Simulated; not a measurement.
# One crystal, many levels of theory: Bi2Te3 (Tellurobismuthite), part 2 of 3

What gap does each level of theory give for Bi2Te3 (Tellurobismuthite), and in what time?

Density functionals, hybrids and G0W0, plane waves, PAW. Known limits of the many-body steps: finite bands, screening cutoff and k mesh; no spin-orbit coupling in G0W0; band order with spin-orbit coupling not checked; large ε∞ on the G0W0 mesh.

So far. Step 5 (r2SCAN on the 6×6×6 mesh): Over mesh and listed points the gap is 0.520 eV, direct, at k = Γ. r2SCAN against LDA: 0.520 − 0.210 = +0.310 eV. The runs also differ in plane-wave cutoff (420 eV and 500 eV), so how much of this comes from the functional alone is not known. Step 6 (HSE06 on the 4×4×4 mesh): Over mesh and listed points the gap is 0.641 eV, direct, at k = Γ. HSE06 against LDA: 0.641 − 0.210 = +0.431 eV.

In doubt: masses and optical values from hybrid runs of this build are listed as unsure (step 10), which bears on the screening that GW takes from such a start.

## (7) PBE0 on the 4×4×4 mesh

PBE0 mixes in a quarter of exact exchange at all distances.

This step: DFT, PBE0, plane waves, PAW.

The input, input.yaml:

```yaml
crystal:
  lattice:
    - [2.193, 1.2661291403, 10.1656666667]
    - [-2.193, 1.2661291403, 10.1656666667]
    - [0.0, -2.5322582807, 10.1656666667]
  atoms:
    - { symbol: Bi, position: [0.4, 0.4, 0.4] }
    - { symbol: Bi, position: [0.6, 0.6, 0.6] }
    - { symbol: Te, position: [0.0, 0.0, 0.0] }
    - { symbol: Te, position: [0.2095, 0.2095, 0.2095] }
    - { symbol: Te, position: [0.7905, 0.7905, 0.7905] }
kpoints:
  mp_grid: { grid: [4, 4, 4] }
  band_path:
    path:
      - [0.0, 0.0, 0.0]
      - [0.5, 0.5, 0.5]
      - [0.8229916075, 0.1770083925, 0.5]
      - [0.5, -0.1770083925, 0.1770083925]
      - [0.5, 0.0, 0.0]
      - [0.3385041962, -0.3385041962, 0.0]
      - [0.6614958038, 0.0, 0.3385041962]
      - [0.5, 0.0, 0.5]
    npoints: 1
hamiltonian:
  xc: pbe0
scf:
  occupations: { method: fixed }
  n_extra_bands: 5
output:
  forces: true
  stress: true
  eigenvalues: true
```

The run is started by

```bash
dft run input.yaml --threads 3 --pin off --max-ram 64512MiB --backend cuda --events-out ev --progress --plain --runs-dir out --devices 1 --max-vram 24GiB  # rebuilt from the run's record
```

Numbers of over 12 decimals in the logs are rounded to 6 here.

Output:

```text
[...]
GPUs: using 1 of 1 available (devices: 1).
[...]
GPU FFT provider: cuFFT
GPU libraries: cuBLAS 13.8.2, cuFFT 12.4.0, cuSOLVER 12.3.4
Crystal: 5 atoms, lattice volume = 169.357 Å³
Basis set: ecut = 420 eV, 3345 PW (Γ), FFT grids on a1−a3, a2−a3, a3, exchange–correlation on 60×60×144 points (8 copies of the dense FFT grid, shifted against one another)
[...]
--- Band table (eV; the first three rows and the last of 13) ---
  k-point 0: bands = [... 35 lower, 6.7656, 7.7317, 7.7317, 8.8151, 9.9773, 10.2840, 10.2840, 11.8242, ... 1 higher]
  k-point 1: bands = [... 35 lower, 6.5444, 7.6017, 7.8030, 8.1065, 10.7258, 11.1797, 11.2015, 12.3980, ... 1 higher]
  k-point 2: bands = [... 35 lower, 5.4047, 6.0189, 7.6702, 8.2165, 10.2657, 10.7406, 12.6576, 12.6722, ... 1 higher]
  k-point 12: bands = [... 35 lower, 7.1788, 7.4146, 7.4146, 8.3669, 10.5257, 10.8195, 10.8195, 11.4149, ... 1 higher]
[key lines of the parts left out:]
Free energy (F): -45745.988587 eV
Fermi energy:    8.815062 eV
P = ⅓ Tr σ = 0.2820 GPa (2.820 kbar)
```

It took 59 s on 1 × NVIDIA H100 80GB HBM3 (shared by 3 runs) with 3 threads of AMD EPYC 7R13 (Zen 3), shared host; peak memory 3.3 GiB; 1.9 min of CPU time.

Numbers from this step:

* gap: 1.162 eV
* valence top at: Γ
* conduction bottom at: Γ
* least direct gap: 1.162 eV
* exact-exchange fraction: 0.25

Over mesh and listed points the gap is 1.162 eV, direct, at k = Γ. PBE0 against HSE06: 1.162 − 0.641 = +0.521 eV, with the same mesh, files and cutoff, and both edges at the same k points. The program's warnings for this run: stress exchange threshold loose; stress scf threshold loose.

## (8) DDH-PBE0 on the 4×4×4 mesh

The input asks for a share of exact exchange of one over the crystal's ε∞, which the program works out first.

This step: DFT, dielectric-dependent PBE0 (fraction 1/eps_inf of PBE), plane waves, PAW.

Edit input.yaml of step 7 so:

```diff
@@ -11,2 +11,3 @@
     - { symbol: Te, position: [0.7905, 0.7905, 0.7905] }
+  host: atoms
 kpoints:
@@ -25,3 +26,6 @@
 hamiltonian:
-  xc: pbe0
+  xc:
+    exchange: pbe
+    correlation: pbe
+    exx: { coeff: inverse_dielectric }
 scf:
```

Output:

```text
[...]
the fraction of exact exchange is that of a crystal of Bi2Te3
GPUs: using 1 of 1 available (devices: 1).
[...]
a weight of exact exchange comes from the crystal, and the text's number only plans the run
Solving k-mesh 4×4×4 for the fraction of exact exchange
[...]
--- Band table (eV; the first three rows and the last of 13) ---
  k-point 0: bands = [... 35 lower, 7.5218, 8.3792, 8.3792, 9.2692, 9.6426, 9.9970, 9.9970, 11.3409, ... 1 higher]
  k-point 1: bands = [... 35 lower, 7.2170, 8.2620, 8.3760, 8.6413, 10.3714, 10.7862, 10.8201, 11.8877, ... 1 higher]
  k-point 2: bands = [... 35 lower, 6.3041, 6.8125, 8.3283, 8.7492, 9.9285, 10.4083, 12.1237, 12.1596, ... 1 higher]
  k-point 12: bands = [... 35 lower, 7.8238, 8.0856, 8.0856, 8.8254, 10.1944, 10.4853, 10.4853, 11.0056, ... 1 higher]
[key lines of the parts left out:]
Free energy (F): -45735.314269 eV
Fermi energy:    9.269221 eV
P = ⅓ Tr σ = 1.6947 GPa (16.947 kbar)
```

It took 2.1 min on 1 × NVIDIA H100 80GB HBM3 (shared by 3 runs) with 3 threads; peak memory 6.6 GiB.

This step gave:

```
gap                     : 0.3734 eV
valence top at          : Γ
conduction bottom at    : Γ
least direct gap        : 0.3734 eV
exact-exchange fraction : 0.02564
```

Over mesh and listed points the gap is 0.373 eV, direct, at k = Γ. DDH-PBE0 against PBE0: 0.373 − 1.162 = −0.789 eV, with the same mesh, files and cutoff, and both edges at the same k points. The program's warnings for this run: stress exchange threshold loose; stress scf threshold loose.

## (9) G0W0@PBE, 4×4×4 mesh, 928 empty bands, screening to 180 eV

G0W0 replaces the xc potential by a self-energy built once from the orbitals of the start. Levels are corrected in the window of bands that the input names, at points of the mesh.

This step: G0W0 on PBE, plane waves, PAW.

The input, input.yaml:

```yaml
crystal:
  lattice:
    - [2.193, 1.2661291403, 10.1656666667]
    - [-2.193, 1.2661291403, 10.1656666667]
    - [0.0, -2.5322582807, 10.1656666667]
  atoms:
    - { symbol: Bi, position: [0.4, 0.4, 0.4] }
    - { symbol: Bi, position: [0.6, 0.6, 0.6] }
    - { symbol: Te, position: [0.0, 0.0, 0.0] }
    - { symbol: Te, position: [0.2095, 0.2095, 0.2095] }
    - { symbol: Te, position: [0.7905, 0.7905, 0.7905] }
kpoints:
  mp_grid: { grid: [4, 4, 4] }
hamiltonian:
  xc: pbe
scf:
  occupations: { method: fixed }
gw:
  n_empty_bands: 928
  ecut_chi: 180.0
  qp_bands: [v2, c2]
  qp_kpoints: band_edges
  screening: { model: contour_deformation }
```

Output:

```text
GPUs: using 1 of 1 available (devices: 1).
[...]
GPU FFT provider: cuFFT
GPU libraries: cuBLAS 13.8.2, cuFFT 12.4.0, cuSOLVER 12.3.4
Crystal: 5 atoms, lattice volume = 169.357 Å³
Basis set: ecut = 420 eV, 3345 PW (Γ)
Bands: 47, of which v1, the nominal top of the filled ones, is band 39 counted from 1 (38 counted from 0)
Symmetry: 12 space group operations
[...]
k-points: 13 of 64
[...]
2    41     10.3731    -9.9764    -3.1526   -12.9172  0.7566    10.1620    10.1613  root
[...]
12    38      8.1598   -15.2913     1.1918   -13.6238  0.7278     7.6743     7.6842  root
    12    39      8.8749   -14.5522     0.1368   -14.0205  0.7475     8.4717     8.4800  root
    12    40     10.1603   -10.2181    -3.2523   -13.2340  0.7493     9.9247     9.9238  root
    12    41     10.4495   -10.2434    -3.3088   -13.3376  0.7443    10.2354    10.2350  root
[key lines of the parts left out:]
SCF converged after 7 iterations
Free energy (F): -45734.111013 eV
Fermi energy:    9.314846 eV
```

It took 88 s on 1 × NVIDIA H100 80GB HBM3 (shared by 3 runs) with 3 threads; peak memory 3.8 GiB; 2.6 min of CPU time.

This step gave:

* bands summed: 967
* RPA ε∞ on this mesh (eigenvalues): 47.39, 47.39, 54.40
* plane waves in the screening matrix: 941
* G0W0 gap over the corrected points: 0.5140 eV
* k of the valence top: 0, 0, 0
* k of the conduction bottom: 0, 0, 0
* starting gap on the mesh: 0.2971 eV
* Z at the valence top: 0.7520
* Z at the conduction bottom: 0.7699
* least direct G0W0 gap over the corrected points: 0.5140 eV

Over 8 of 13 irreducible mesh points the G0W0 gap is 0.514 eV, direct, at k = Γ. The PBE gap of this run on the mesh is 0.297 eV. The two states that bound the G0W0 gap lie that far apart at the start, so the correction of the gap is 0.514 − 0.297 = +0.217 eV.

## (10) G0W0@HSE06, 4×4×4 mesh, 928 empty bands, screening to 180 eV

This step: G0W0 on HSE06, plane waves, PAW.

Edit input.yaml of step 9 so:

```diff
@@ -14,3 +14,3 @@
 hamiltonian:
-  xc: pbe
+  xc: hse06
 scf:
```

Output:

```text
GPUs: using 1 of 1 available (devices: 1).
[...]
GPU FFT provider: cuFFT
GPU libraries: cuBLAS 13.8.2, cuFFT 12.4.0, cuSOLVER 12.3.4
Crystal: 5 atoms, lattice volume = 169.357 Å³
Basis set: ecut = 420 eV, 3345 PW (Γ)
Bands: 47, of which v1, the nominal top of the filled ones, is band 39 counted from 1 (38 counted from 0)
Symmetry: 12 space group operations
[...]
k-points: 13 of 64
[...]
2    40      9.9884    -9.5735    -3.1866   -12.5159  0.7859     9.7449     9.7442  root
     2    41     10.4451    -9.7665    -3.1599   -12.6979  0.7769    10.2173    10.2166  root
[...]
12    38      7.7182   -15.3130     1.1240   -14.0231  0.7527     7.5517     7.5523  root
    12    39      8.6462   -14.8217     0.2141   -14.3728  0.7690     8.4103     8.4114  root
    12    40     10.2365    -9.7995    -3.3463   -12.8960  0.7732     9.9879     9.9868  root
    12    41     10.5176   -10.0140    -3.3051   -13.0858  0.7677    10.2855    10.2843  root
[key lines of the parts left out:]
Free energy (F): -45754.817588 eV
Fermi energy:    9.072584 eV
```

Wall time 3.7 min (1 × NVIDIA H100 80GB HBM3 (shared by 3 runs) with 3 threads); peak memory 4.5 GiB; 5.6 min of CPU time.

This step gave:

- bands summed: 967
- RPA ε∞ on this mesh (eigenvalues): 25.74, 29.82, 29.82
- plane waves in the screening matrix: 941
- G0W0 gap over the corrected points: 0.6491 eV
- k of the valence top: 0, 0, 0
- k of the conduction bottom: 0, 0, 0
- starting gap on the mesh: 0.6414 eV
- Z at the valence top: 0.7723
- Z at the conduction bottom: 0.7871
- least direct G0W0 gap over the corrected points: 0.6491 eV

Over 8 of 13 irreducible mesh points the G0W0 gap is 0.649 eV, direct, at k = Γ. The HSE06 gap of this run on the mesh is 0.641 eV. The two states that bound the G0W0 gap lie that far apart at the start, so the correction of the gap is 0.649 − 0.641 = +0.008 eV. G0W0@HSE06 against G0W0@PBE with 967 bands: 0.649 − 0.514 = +0.135 eV, with the same mesh, files and cutoffs, and both edges at the same k points.

## (11) G0W0@r2SCAN, 4×4×4 mesh, 928 empty bands, screening to 180 eV

This step: G0W0 on r2SCAN, plane waves, PAW.

Edit input.yaml of step 10 so:

```diff
@@ -14,3 +14,3 @@
 hamiltonian:
-  xc: hse06
+  xc: r2scan
 scf:
```

Output:

```text
GPUs: using 1 of 1 available (devices: 1).
[...]
GPU FFT provider: cuFFT
GPU libraries: cuBLAS 13.8.2, cuFFT 12.4.0, cuSOLVER 12.3.4
Crystal: 5 atoms, lattice volume = 169.357 Å³
Basis set: ecut = 500 eV, 4261 PW (Γ), exchange–correlation on 320×320×320 points (64 copies of the dense FFT grid, shifted against one another)
Bands: 47, of which v1, the nominal top of the filled ones, is band 39 counted from 1 (38 counted from 0)
[...]
2    41     10.3511    -9.9632    -3.1413   -12.9658  0.7637    10.2128    10.2124  root
[...]
12    38      7.9186   -15.3529     1.1970   -13.8689  0.7376     7.6282     7.6316  root
    12    39      8.8268   -14.8650     0.2502   -14.2763  0.7553     8.4835     8.4883  root
    12    40     10.2149    -9.9540    -3.3296   -13.0650  0.7595     9.9974     9.9963  root
    12    41     10.4035   -10.1964    -3.2886   -13.3539  0.7535    10.2728    10.2724  root
[key lines of the parts left out:]
SCF converged after 7 iterations
Free energy (F): -45807.852823 eV
Fermi energy:    9.224438 eV
```

It took 1.7 min on 1 × NVIDIA H100 80GB HBM3 (shared by 3 runs) with 3 threads; peak memory 5.3 GiB; 3.2 min of CPU time.

This step gave:

```
bands summed                                    : 967
RPA ε∞ on this mesh (eigenvalues)               : 30.38, 39.38, 39.38
plane waves in the screening matrix             : 941
G0W0 gap over the corrected points              : 0.6047 eV
k of the valence top                            : 0, 0, 0
k of the conduction bottom                      : 0, 0, 0
starting gap on the mesh                        : 0.5229 eV
Z at the valence top                            : 0.7583
Z at the conduction bottom                      : 0.7745
least direct G0W0 gap over the corrected points : 0.6047 eV
```

Over 8 of 13 irreducible mesh points the G0W0 gap is 0.605 eV, direct, at k = Γ. The r2SCAN gap of this run on the mesh is 0.523 eV. The two states that bound the G0W0 gap lie that far apart at the start, so the correction of the gap is 0.605 − 0.523 = +0.082 eV. G0W0@r2SCAN against G0W0@HSE06 with 967 bands: 0.605 − 0.649 = −0.044 eV. The runs also differ in plane-wave cutoff (420 eV and 500 eV), so how much of this comes from the start alone is not known.

(Part 2 of 3 ends here.)

[Paths, hosts, dates, memory and timing lines, banners, echoed tables and standing remarks are left out of the program output.]

[Logs are printed without paths, hosts, clocks, repeated set-up lines and the standing remarks that a program may print on its own settings, such as how far it seeks lower states.]

[Runs of the session that timed out or met a known fault of the program may be left out.]

[Cells called generated may have been cut or substituted from an entry of the Crystallography Open Database or the Materials Project.]

[Hosts, paths, dates, database ids (printed as entryN), source tags and the programs' standing remarks are cut or masked in the printed files.]

[Where an RPA ε∞ is given, it is that of the G0W0 mesh and is not shown converged in it. Names of k-points follow the symmetry that the program found, which can be lower than the space group named. Band edges on a path are those of the sampled points; other points can move an edge, and change direct to indirect where valleys lie close.]

[Hybrid gaps are those of their k-mesh and are not shown converged in it.]
